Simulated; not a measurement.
# Calculated records

```cif
data_al9co2
_symmetry_space_group_name_H-M 'P2_1/c'
_symmetry_Int_Tables_number 14
_cell_length_a 6.1455
_cell_length_b 6.2323
_cell_length_c 8.4639
_cell_angle_alpha 90.000
_cell_angle_beta 95.159
_cell_angle_gamma 90.000
_cell_volume 322.86
loop_
_atom_site_label
_atom_site_type_symbol
_atom_site_symmetry_multiplicity
_atom_site_Wyckoff_symbol
_atom_site_fract_x
_atom_site_fract_y
_atom_site_fract_z
_atom_site_occupancy
Al1 Al 2 d 0.50000 0.00000 0.50000 1
Al2 Al 4 e 0.09315 0.03655 0.23299 1
Al3 Al 4 e 0.41264 0.71068 0.27002 1
Al4 Al 4 e 0.10932 0.80850 0.50276 1
Al5 Al 4 e 0.28439 0.38618 0.45679 1
Co1 Co 4 e 0.23622 0.38244 0.16672 1
_calc_subject 'Al9Co2 (P2_1/c) as a reference phase'
_calc_method 'plane-wave PAW DFT, r2SCAN; relaxation of a reference phase for chemical potentials; PAW set soft_1'
_calc_program 'unnamed code'
_calc_settings 'cutoff 500 eV, 7×6×5 k-mesh, smearing width 0.05 eV, PAW set soft 1'
_calc_cost '1 run, 4.2 min in all on 4 threads of Arm Neoverse V1, shared host (the runs of this entry)'
_calc_notes 'This run has no spin polarisation, although Co can carry a moment.'
_calc_formation_energy_from_al_fcc_and_co_hcp '-0.285 eV/atom'
_calc_volume_per_atom_start_and_end '14.64 and 14.68 Å³'
_calc_cell_vectors_at_the_end_lengths '6.146, 6.232, 8.464 Å'
```

[Logs are printed without paths, hosts, clocks, repeated set-up lines and the standing remarks that a program may print on its own settings, such as how far it seeks lower states.]

[Hosts, paths, dates, database ids (printed as entryN), source tags and the programs' standing remarks are cut or masked in the printed files.]
